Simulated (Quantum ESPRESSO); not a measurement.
Consider KF (Carobbiite), space group Fm-3m.

```
K F
1.0
    -2.57889    0.00000    2.57889
     0.00000    2.57889    2.57889
    -2.57889    2.57889    0.00000
K F
1 1
Direct
  0.00000 0.00000 0.00000
  0.50000 0.50000 0.50000
```

Level of theory: DFT LDA, scalar-relativistic, plane waves, GBRV ultrasoft pseudopotentials, in Quantum ESPRESSO 7.5. Settings: cutoff 55 Ry, 8×8×8 k-mesh, fixed occupations, response threshold 1.00e-18, field response on, q point (0, 0, 0).

**Question.** Predict the Born charge (rows field, columns displacement), before the sum rule.

Neutrality makes the Born charges add up to zero. The most electronegative element, F, alone carries negative charge. Mean Born charge (rows field, columns displacement), before the sum rule: K1 1.15, F2 -1.15 e.

Born charge (rows field, columns displacement), before the sum rule (e), principal values of the symmetric part by kind of site:

```csv
atom,atoms with these values,low,middle,high,mean
K1,1,1.15,1.15,1.15,1.15
F2,1,-1.15,-1.15,-1.15,-1.15
```

In full for K1:

```
1.15 0.00 0.00
0.00 1.15 0.00
0.00 0.00 1.15
```

Measured cost of this study's runs, whether or not they are used above (LDA, KF, 2 atoms, k-mesh 8×8×8, cutoff 55 Ry), all on 4 MPI ranks of Intel Xeon 6975P-C (Granite Rapids), shared host:

| program | run | wall time |
| --- | --- | --- |
| Quantum ESPRESSO's pw.x | SCF | 3.8 s |
| Quantum ESPRESSO's ph.x | phonons by linear response | 34 s |

Each time is that of one step. Some steps read the files of earlier runs, which need not all be listed here.

[Host names and launcher messages were left out of these logs when they were recorded.]

[Logs are printed without paths, hosts, clocks, repeated set-up lines and the standing remarks that a program may print on its own settings, such as how far it seeks lower states.]

[Hosts, paths, dates, database ids (printed as entryN), source tags and the programs' standing remarks are cut or masked in the printed files.]
